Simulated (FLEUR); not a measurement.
# EuZn: parallel and opposed starts

Aim: find out whether EuZn carries moments, and which collinear order costs least.

Calculated with FLEUR MaX-R8.1; PBE with U = 6.7 eV, J = 0.7 eV on Eu f; all-electron FLAPW, Dirac cores, scalar-relativistic bands.

Report form: the programs' logs are mostly left out.

### 1. Set-up

It takes space group Pm-3m (No. 221, cubic). Conventional cell: a = 3.808 Å, b = 3.808 Å, c = 3.808 Å, α = 90.00°, β = 90.00°, γ = 90.00°. Eu has 8 Zn at 3.30 Å nearest. Zn has 8 Eu at 3.30 Å nearest. Farther neighbours are not listed.

As a file:

```cif
data_structure
_symmetry_space_group_name_H-M 'Pm-3m'
_symmetry_Int_Tables_number 221
_cell_length_a 3.8080
_cell_length_b 3.8080
_cell_length_c 3.8080
_cell_angle_alpha 90.000
_cell_angle_beta 90.000
_cell_angle_gamma 90.000
_cell_volume 55.22
loop_
_atom_site_label
_atom_site_type_symbol
_atom_site_symmetry_multiplicity
_atom_site_Wyckoff_symbol
_atom_site_fract_x
_atom_site_fract_y
_atom_site_fract_z
_atom_site_occupancy
Eu1 Eu 1 a 0.00000 0.00000 0.00000 1
Zn1 Zn 1 b 0.50000 0.50000 0.50000 1
```

### 2. Run 1 (ferro +)

The parallel start is the test of whether parallel moments hold. A Hubbard U acts on the open shell, since semilocal functionals spread its electrons too much.

The file n_mmp_mat seeds the f occupations with whole cubic orbitals by Hund's first rule, so that the U acts from the first pass. inpgen writes inp.xml from crystal.txt; cutoffs, mixing, functional, smearing and local orbitals are then set in the file. The k list default-1 (kpts.xml, not shown) is a Γ-centred 6×6×6 mesh; where the ranks do not divide the number of points, some are split in two of half the weight.

File inp.xml:

```
<?xml version="1.0" encoding="UTF-8" standalone="no"?>
<fleurInput fleurInputVersion="0.39">
   <comment>
      EuZn
   </comment>
   <calculationSetup>
      <cutoffs Kmax="3.6" Gmax="10.8" GmaxXC="10.8" numbands="0"/>
      <scfLoop itmax="130" minDistance="0.0001" maxIterBroyd="15" imix="Anderson" alpha="0.05" precondParam="0.0" spinf="2.0" sdNocoIR="T"/>
      <coreElectrons ctail="T" frcor="F" kcrel="0" coretail_lmax="0"/>
      <xcFunctional name="pbe" relativisticCorrections="F"/>
      <magnetism jspins="2"/>
      <soc l_soc="F" theta="0.0" phi="0.0" spav="F"/>
      <expertModes spex="0" secvar="F"/>
      <geometryOptimization l_f="F" forcealpha="1.0" forcemix="BFGS" epsdisp="0.00001" epsforce="0.00001"/>
      <ldaU l_linMix="F" mixParam="0.05" spinf="1.0"/>
   </calculationSetup>
   <cell>
      <bzIntegration valenceElectrons="29.0" mode="hist" fermiSmearingEnergy="0.00110248">
         <kPointListSelection listName="default-1"/>
         <xi:include xmlns:xi="http://www.w3.org/2001/XInclude" href="kpts.xml"> </xi:include>
      </bzIntegration>
      <xi:include xmlns:xi="http://www.w3.org/2001/XInclude" href="sym.xml"> </xi:include>
      <bulkLattice scale="1.0">
         <bravaisMatrix>
            <row-1>    7.1960770824767994     0.0000000000000000     0.0000000000000000</row-1>
            <row-2>    0.0000000000000000     7.1960770824767994     0.0000000000000000</row-2>
            <row-3>    0.0000000000000000     0.0000000000000000     7.1960770824767994</row-3>
         </bravaisMatrix>
      </bulkLattice>
   </cell>
   <atomSpecies>
      <species name="Europium (7.000" element="Eu" atomicNumber="63">
         <mtSphere radius="2.8" gridPoints="925" logIncrement="0.014"/>
         <atomicCutoffs lmax="10" lnonsphr="8"/>
         <electronConfig flipSpins="F">
            <coreConfig>(1s1/2) (2s1/2) (2p1/2) (2p3/2) (3s1/2) (3p1/2) (3p3/2) (4s1/2) (3d3/2) (3d5/2) (4p1/2) (4p3/2) (4d3/2) (4d5/2)</coreConfig>
            <valenceConfig>(5s1/2) (5p1/2) (5p3/2) (6s1/2) (4f5/2) (4f7/2)</valenceConfig>
            <stateOccupation state="(4f5/2)" spinUp="3.0" spinDown="0.0"/>
            <stateOccupation state="(4f7/2)" spinUp="4.0" spinDown="0.0"/>
         </electronConfig>
         <energyParameters s="6" p="6" d="5" f="4"/>
         <ldaU l="3" U="6.7" J="0.7" l_amf="F"/>
         <lo type="SCLO" l="0" n="5" eDeriv="0"/>
         <lo type="SCLO" l="1" n="5" eDeriv="0"/>
      </species>
      <species name="Zinc (Zn)" element="Zn" atomicNumber="30">
         <mtSphere radius="2.8" gridPoints="925" logIncrement="0.014"/>
         <atomicCutoffs lmax="10" lnonsphr="8"/>
         <electronConfig flipSpins="F">
            <coreConfig>(1s1/2) (2s1/2) (2p1/2) (2p3/2) (3s1/2) (3p1/2) (3p3/2)</coreConfig>
            <valenceConfig>(4s1/2) (3d3/2) (3d5/2)</valenceConfig>
         </electronConfig>
         <energyParameters s="4" p="4" d="3" f="4"/>
      </species>
   </atomSpecies>
   <atomGroups>
      <atomGroup species="Europium (7.000">
         <relPos label="                   1">.0000000000 .0000000000 .0000000000</relPos>
         <force calculate="T" relaxXYZ="TTT"/>
      </atomGroup>
      <atomGroup species="Zinc (Zn)">
         <relPos label="                   2">1.000/2.000 1.000/2.000 1.000/2.000</relPos>
         <force calculate="T" relaxXYZ="TTT"/>
      </atomGroup>
   </atomGroups>
   <output dos="F" band="F" slice="F">
      <bandDOS minEnergy="-.5*Htr" maxEnergy="0.5*Htr" sigma="0.015" storeEVData="T"/>
      <plotting iplot="0" polar="F">
         <plot TwoD="T" vec1="  1.0  0.0  0.0" vec2="  0.0  1.0  0.0" vec3="  0.0  0.0  1.0" zero="  0.0  0.0  0.0" file="plot"/>
      </plotting>
      <moessbauerParams electricFieldGradient="F" isomerShift="F" coreHyperfine="F" valenceHyperfine="F"/>
   </output>
</fleurInput>
```

File crystal.txt:

```
EuZn
&input film=F cartesian=F /
3.80800000000  0.00000000000  0.00000000000
0.00000000000  3.80800000000  0.00000000000
0.00000000000  0.00000000000  3.80800000000
1.8897261246
1.0 1.0 1.0

2
63 0.00000000000  0.00000000000  0.00000000000 : 7.000
30 0.50000000000  0.50000000000  0.50000000000

&kpt div1=6 div2=6 div3=6 gamma=T /
```

The run is started by

```sh
$ OMP_NUM_THREADS=1 inpgen -f crystal.txt > inpgen.log  # inp.xml is then edited as shown
$ OMP_NUM_THREADS=1 mpirun -n 2 fleur_MPI > fleur.log
```

Run time: 19 s. Hardware: 2 MPI ranks of Arm Neoverse V1, shared host; peak memory 0.16 GiB.

Numbers from this step:

| Quantity | Value |
| --- | --- |
| free energy | -344186.3757 eV |
| program's band gap on this mesh (in a metal only a level spacing) | 0 eV |
| magnetization | 7.057 μB |
| final state | ferromagnetic |
| largest moment | 6.948 μB |

After 17 cycles the largest moment stands at 6.95 μB.

### 3. Order 2, typed as antiferro q=(0,1/2,1/2) +-

An opposed order shows whether neighbours prefer unlike signs.

This order needs a doubled cell of 4 atoms. The mesh is halved along the doubled vector, so that both cells sample the same points. The k list default-1 (kpts.xml, not shown) is a Γ-centred 6×3×6 mesh.

Edit inp.xml of step 2 so:

```diff
@@ -17,3 +17,3 @@
    <cell>
-      <bzIntegration valenceElectrons="29.0" mode="hist" fermiSmearingEnergy="0.00110248">
+      <bzIntegration valenceElectrons="58.0" mode="hist" fermiSmearingEnergy="0.00110248">
          <kPointListSelection listName="default-1"/>
@@ -25,4 +25,4 @@
             <row-1>    7.1960770824767994     0.0000000000000000     0.0000000000000000</row-1>
-            <row-2>    0.0000000000000000     7.1960770824767994     0.0000000000000000</row-2>
-            <row-3>    0.0000000000000000     0.0000000000000000     7.1960770824767994</row-3>
+            <row-2>    0.0000000000000000    14.3921541649535989     0.0000000000000000</row-2>
+            <row-3>    0.0000000000000000     7.1960770824767994     7.1960770824767994</row-3>
          </bravaisMatrix>
@@ -39,2 +39,16 @@
             <stateOccupation state="(4f7/2)" spinUp="4.0" spinDown="0.0"/>
+         </electronConfig>
+         <energyParameters s="6" p="6" d="5" f="4"/>
+         <ldaU l="3" U="6.7" J="0.7" l_amf="F"/>
+         <lo type="SCLO" l="0" n="5" eDeriv="0"/>
+         <lo type="SCLO" l="1" n="5" eDeriv="0"/>
+      </species>
+      <species name="Europium (-7.000" element="Eu" atomicNumber="63">
+         <mtSphere radius="2.8" gridPoints="925" logIncrement="0.014"/>
+         <atomicCutoffs lmax="10" lnonsphr="8"/>
+         <electronConfig flipSpins="F">
+            <coreConfig>(1s1/2) (2s1/2) (2p1/2) (2p3/2) (3s1/2) (3p1/2) (3p3/2) (4s1/2) (3d3/2) (3d5/2) (4p1/2) (4p3/2) (4d3/2) (4d5/2)</coreConfig>
+            <valenceConfig>(5s1/2) (5p1/2) (5p3/2) (6s1/2) (4f5/2) (4f7/2)</valenceConfig>
+            <stateOccupation state="(4f5/2)" spinUp="0.0" spinDown="3.0"/>
+            <stateOccupation state="(4f7/2)" spinUp="0.0" spinDown="4.0"/>
          </electronConfig>
@@ -60,4 +74,9 @@
       </atomGroup>
+      <atomGroup species="Europium (-7.000">
+         <relPos label="                   2">.0000000000 1.000/2.000 .0000000000</relPos>
+         <force calculate="T" relaxXYZ="TTT"/>
+      </atomGroup>
       <atomGroup species="Zinc (Zn)">
-         <relPos label="                   2">1.000/2.000 1.000/2.000 1.000/2.000</relPos>
+         <relPos label="                   3">1.000/2.000 .0000000000 1.000/2.000</relPos>
+         <relPos label="                   4">1.000/2.000 1.000/2.000 1.000/2.000</relPos>
          <force calculate="T" relaxXYZ="TTT"/>
```

File crystal.txt:

```
EuZn
&input film=F cartesian=F /
3.80800000000  0.00000000000  0.00000000000
0.00000000000  7.61600000000  0.00000000000
0.00000000000  3.80800000000  3.80800000000
1.8897261246
1.0 1.0 1.0

4
63 0.00000000000  0.00000000000  0.00000000000 : 7.000
63 0.00000000000  0.50000000000  0.00000000000 : -7.000
30 0.50000000000  0.00000000000  0.50000000000
30 0.50000000000  0.50000000000  0.50000000000

&kpt div1=6 div2=3 div3=6 gamma=T /
```

Wall time 2.2 min (2 MPI ranks); peak memory 0.26 GiB.

Spin moment in the muffin-tin sphere by atom:

| atom | spin moment in the muffin-tin sphere (μB) |
| --- | --- |
| Eu1 | 7.00 |
| Eu2 | -7.00 |
| Zn3 | 0.00 |
| Zn4 | 0.00 |

Read from the output:

* free energy: -688372.7890 eV
* program's band gap on this mesh (in a metal only a level spacing): 0.006558 eV
* magnetization: 0 μB
* final state: antiferromagnetic

It lies 18.8 meV a seeded atom under the first start, and its largest moment is 7.00 μB against 6.95 μB.

### 4. Order 3, typed as antiferro q=(1/2,1/2,1/2) +-

The cell is doubled to 4 atoms to hold this order. The mesh is halved along the doubled vector, so that both cells sample the same points. The k list default-1 (kpts.xml, not shown) is a Γ-centred 3×6×6 mesh.

Edit inp.xml of step 3 so:

```diff
@@ -24,5 +24,5 @@
          <bravaisMatrix>
-            <row-1>    7.1960770824767994     0.0000000000000000     0.0000000000000000</row-1>
-            <row-2>    0.0000000000000000    14.3921541649535989     0.0000000000000000</row-2>
-            <row-3>    0.0000000000000000     7.1960770824767994     7.1960770824767994</row-3>
+            <row-1>   14.3921541649535989     0.0000000000000000     0.0000000000000000</row-1>
+            <row-2>    7.1960770824767994     7.1960770824767994     0.0000000000000000</row-2>
+            <row-3>    7.1960770824767994     0.0000000000000000     7.1960770824767994</row-3>
          </bravaisMatrix>
@@ -75,3 +75,3 @@
       <atomGroup species="Europium (-7.000">
-         <relPos label="                   2">.0000000000 1.000/2.000 .0000000000</relPos>
+         <relPos label="                   2">1.000/2.000 .0000000000 .0000000000</relPos>
          <force calculate="T" relaxXYZ="TTT"/>
@@ -79,4 +79,4 @@
       <atomGroup species="Zinc (Zn)">
-         <relPos label="                   3">1.000/2.000 .0000000000 1.000/2.000</relPos>
-         <relPos label="                   4">1.000/2.000 1.000/2.000 1.000/2.000</relPos>
+         <relPos label="                   3">-1.000/4.000 1.000/2.000 1.000/2.000</relPos>
+         <relPos label="                   4">1.000/4.000 1.000/2.000 1.000/2.000</relPos>
          <force calculate="T" relaxXYZ="TTT"/>
```

File crystal.txt:

```
EuZn
&input film=F cartesian=F /
7.61600000000  0.00000000000  0.00000000000
3.80800000000  3.80800000000  0.00000000000
3.80800000000  0.00000000000  3.80800000000
1.8897261246
1.0 1.0 1.0

4
63 0.00000000000  0.00000000000  0.00000000000 : 7.000
63 0.50000000000  0.00000000000  0.00000000000 : -7.000
30 0.75000000000  0.50000000000  0.50000000000
30 0.25000000000  0.50000000000  0.50000000000

&kpt div1=3 div2=6 div3=6 gamma=T /
```

The job ended after 81 s (2 MPI ranks; peak memory 0.21 GiB; 2.7 min of CPU time).

Spin moment in the muffin-tin sphere by atom:

```
atom  spin moment in the muffin-tin sphere (μB)
 Eu1                                       6.97
 Eu2                                      -6.97
 Zn3                                       0.00
 Zn4                                       0.00
```

Numbers from this step:

```yaml
free_energy: -688372.7580 eV
program_s_band_gap_on_this_mesh_in_a_metal_only_a_level_spacing: 2.59e-7 eV
magnetization: 0 μB
final_state: antiferromagnetic
```

It lies 3.33 meV a seeded atom under the first start, and its largest moment is 6.97 μB against 6.95 μB.

### 5. Ranking

Free energies are divided by the number of seeded atoms, so that cells of unlike size compare. Wavevectors q in the names are fractions of the primitive cell's reciprocal vectors.

Orders:

```csv
start,final state,typed order kept,energy over the lowest (meV a seeded atom),largest sphere moment (μB),net moment (μB a primitive cell),mesh matched,CPU time (s)
ferro +,ferromagnetic,yes,18.79,6.948,7.057,yes,38.47
"antiferro q=(0,1/2,1/2) +-",antiferromagnetic,yes,0,7,0,yes,266
"antiferro q=(1/2,1/2,1/2) +-",antiferromagnetic,yes,15.47,6.967,0,yes,162.8
```

### 6. Spin–orbit coupling, moments along [001]

Spin–orbit coupling ties the spins to the lattice and lets orbital moments form.

A new self-consistent run of the start antiferro q=(0,1/2,1/2) +-, with the moments along z. Here n_mmp_mat seeds f states of whole m by Hund's three rules. The k list default-1 (kpts.xml, not shown) is a Γ-centred 6×3×6 mesh.

Edit inp.xml of step 2 so:

```diff
@@ -6,3 +6,3 @@
    <calculationSetup>
-      <cutoffs Kmax="3.6" Gmax="10.8" GmaxXC="10.8" numbands="0"/>
+      <cutoffs Kmax="3.6" Gmax="10.8" GmaxXC="10.8" numbands="138"/>
       <scfLoop itmax="130" minDistance="0.0001" maxIterBroyd="15" imix="Anderson" alpha="0.05" precondParam="0.0" spinf="2.0" sdNocoIR="T"/>
@@ -11,3 +11,3 @@
       <magnetism jspins="2"/>
-      <soc l_soc="F" theta="0.0" phi="0.0" spav="F"/>
+      <soc l_soc="T" theta="0.0" phi="0.0" spav="F"/>
       <expertModes spex="0" secvar="F"/>
@@ -17,3 +17,3 @@
    <cell>
-      <bzIntegration valenceElectrons="29.0" mode="hist" fermiSmearingEnergy="0.00110248">
+      <bzIntegration valenceElectrons="58.0" mode="hist" fermiSmearingEnergy="0.00110248">
          <kPointListSelection listName="default-1"/>
@@ -25,4 +25,4 @@
             <row-1>    7.1960770824767994     0.0000000000000000     0.0000000000000000</row-1>
-            <row-2>    0.0000000000000000     7.1960770824767994     0.0000000000000000</row-2>
-            <row-3>    0.0000000000000000     0.0000000000000000     7.1960770824767994</row-3>
+            <row-2>    0.0000000000000000    14.3921541649535989     0.0000000000000000</row-2>
+            <row-3>    0.0000000000000000     7.1960770824767994     7.1960770824767994</row-3>
          </bravaisMatrix>
@@ -39,2 +39,16 @@
             <stateOccupation state="(4f7/2)" spinUp="4.0" spinDown="0.0"/>
+         </electronConfig>
+         <energyParameters s="6" p="6" d="5" f="4"/>
+         <ldaU l="3" U="6.7" J="0.7" l_amf="F"/>
+         <lo type="SCLO" l="0" n="5" eDeriv="0"/>
+         <lo type="SCLO" l="1" n="5" eDeriv="0"/>
+      </species>
+      <species name="Europium (-7.000" element="Eu" atomicNumber="63">
+         <mtSphere radius="2.8" gridPoints="925" logIncrement="0.014"/>
+         <atomicCutoffs lmax="10" lnonsphr="8"/>
+         <electronConfig flipSpins="F">
+            <coreConfig>(1s1/2) (2s1/2) (2p1/2) (2p3/2) (3s1/2) (3p1/2) (3p3/2) (4s1/2) (3d3/2) (3d5/2) (4p1/2) (4p3/2) (4d3/2) (4d5/2)</coreConfig>
+            <valenceConfig>(5s1/2) (5p1/2) (5p3/2) (6s1/2) (4f5/2) (4f7/2)</valenceConfig>
+            <stateOccupation state="(4f5/2)" spinUp="0.0" spinDown="3.0"/>
+            <stateOccupation state="(4f7/2)" spinUp="0.0" spinDown="4.0"/>
          </electronConfig>
@@ -60,4 +74,9 @@
       </atomGroup>
+      <atomGroup species="Europium (-7.000">
+         <relPos label="                   2">.0000000000 1.000/2.000 .0000000000</relPos>
+         <force calculate="T" relaxXYZ="TTT"/>
+      </atomGroup>
       <atomGroup species="Zinc (Zn)">
-         <relPos label="                   2">1.000/2.000 1.000/2.000 1.000/2.000</relPos>
+         <relPos label="                   3">1.000/2.000 .0000000000 1.000/2.000</relPos>
+         <relPos label="                   4">1.000/2.000 1.000/2.000 1.000/2.000</relPos>
          <force calculate="T" relaxXYZ="TTT"/>
```

File crystal.txt:

```
EuZn
&input film=F cartesian=F /
3.80800000000  0.00000000000  0.00000000000
0.00000000000  7.61600000000  0.00000000000
0.00000000000  3.80800000000  3.80800000000
1.8897261246
1.0 1.0 1.0

4
63 0.00000000000  0.00000000000  0.00000000000 : 7.000
63 0.00000000000  0.50000000000  0.00000000000 : -7.000
30 0.50000000000  0.00000000000  0.50000000000
30 0.50000000000  0.50000000000  0.50000000000

&soc 0.0000000 0.0000000 /
&kpt div1=6 div2=3 div3=6 gamma=T /
```

Elapsed: 8.2 min, on 2 MPI ranks; peak memory 0.51 GiB; 16 min of CPU time.

Spin moment in the muffin-tin sphere by atom:

```
atom  spin moment in the muffin-tin sphere (μB)
 Eu1                                       6.99
 Eu2                                      -6.99
 Zn3                                       0.00
 Zn4                                       0.00
```

This step gave:

```
free energy                                                       : -688373.4083 eV
program's band gap on this mesh (in a metal only a level spacing) : 2.15e-6 eV
magnetization                                                     : 0 μB
final state                                                       : antiferromagnetic
orbital moment along the spin                                     : -0.02185 μB
```

Orbital moment in the sphere, along the spin axis by atom:

```csv
atom,"orbital moment in the sphere, along the spin axis (μB)"
Eu1,-0.0219
Eu2,0.0219
Zn3,0.0000
Zn4,0.0000
```

### 7. Outcome

```
lowest state found                                                          : antiferromagnetic (typed antiferro q=(0,1/2,1/2) +-)
largest site spin moment                                                    : 7.00 μB
next finished state                                                         : antiferromagnetic, 15.5 meV a seeded atom higher
orbital moment on the atom of largest spin, along its spin (spin–orbit run) : -0.0219 μB
spin plus orbital moment                                                    : Eu 6.97 μB
```

In words: The lowest state found is antiferromagnetic, reached from the start antiferro q=(0,1/2,1/2) +-, with moments up to 7.00 μB. The next finished state costs 15 meV a seeded atom. The shell is near half filling, where Hund's rules give no orbital moment. This is the lowest of 3 finished starts, no proof of the ground state. The f shell is half filled, so the spin-only picture is fair.

[Logs and program files are shortened in this print: banners, set-up blocks, solver, clock and traceback lines can be left out without a mark of their own.]

[Logs are printed without paths, hosts, clocks, repeated set-up lines and the standing remarks that a program may print on its own settings, such as how far it seeks lower states.]

[Hosts, paths, dates, database ids (printed as entryN), source tags and the programs' standing remarks are cut or masked in the printed files.]

[Where a cell is said to come from a database of computed structures, the database is the Materials Project.]
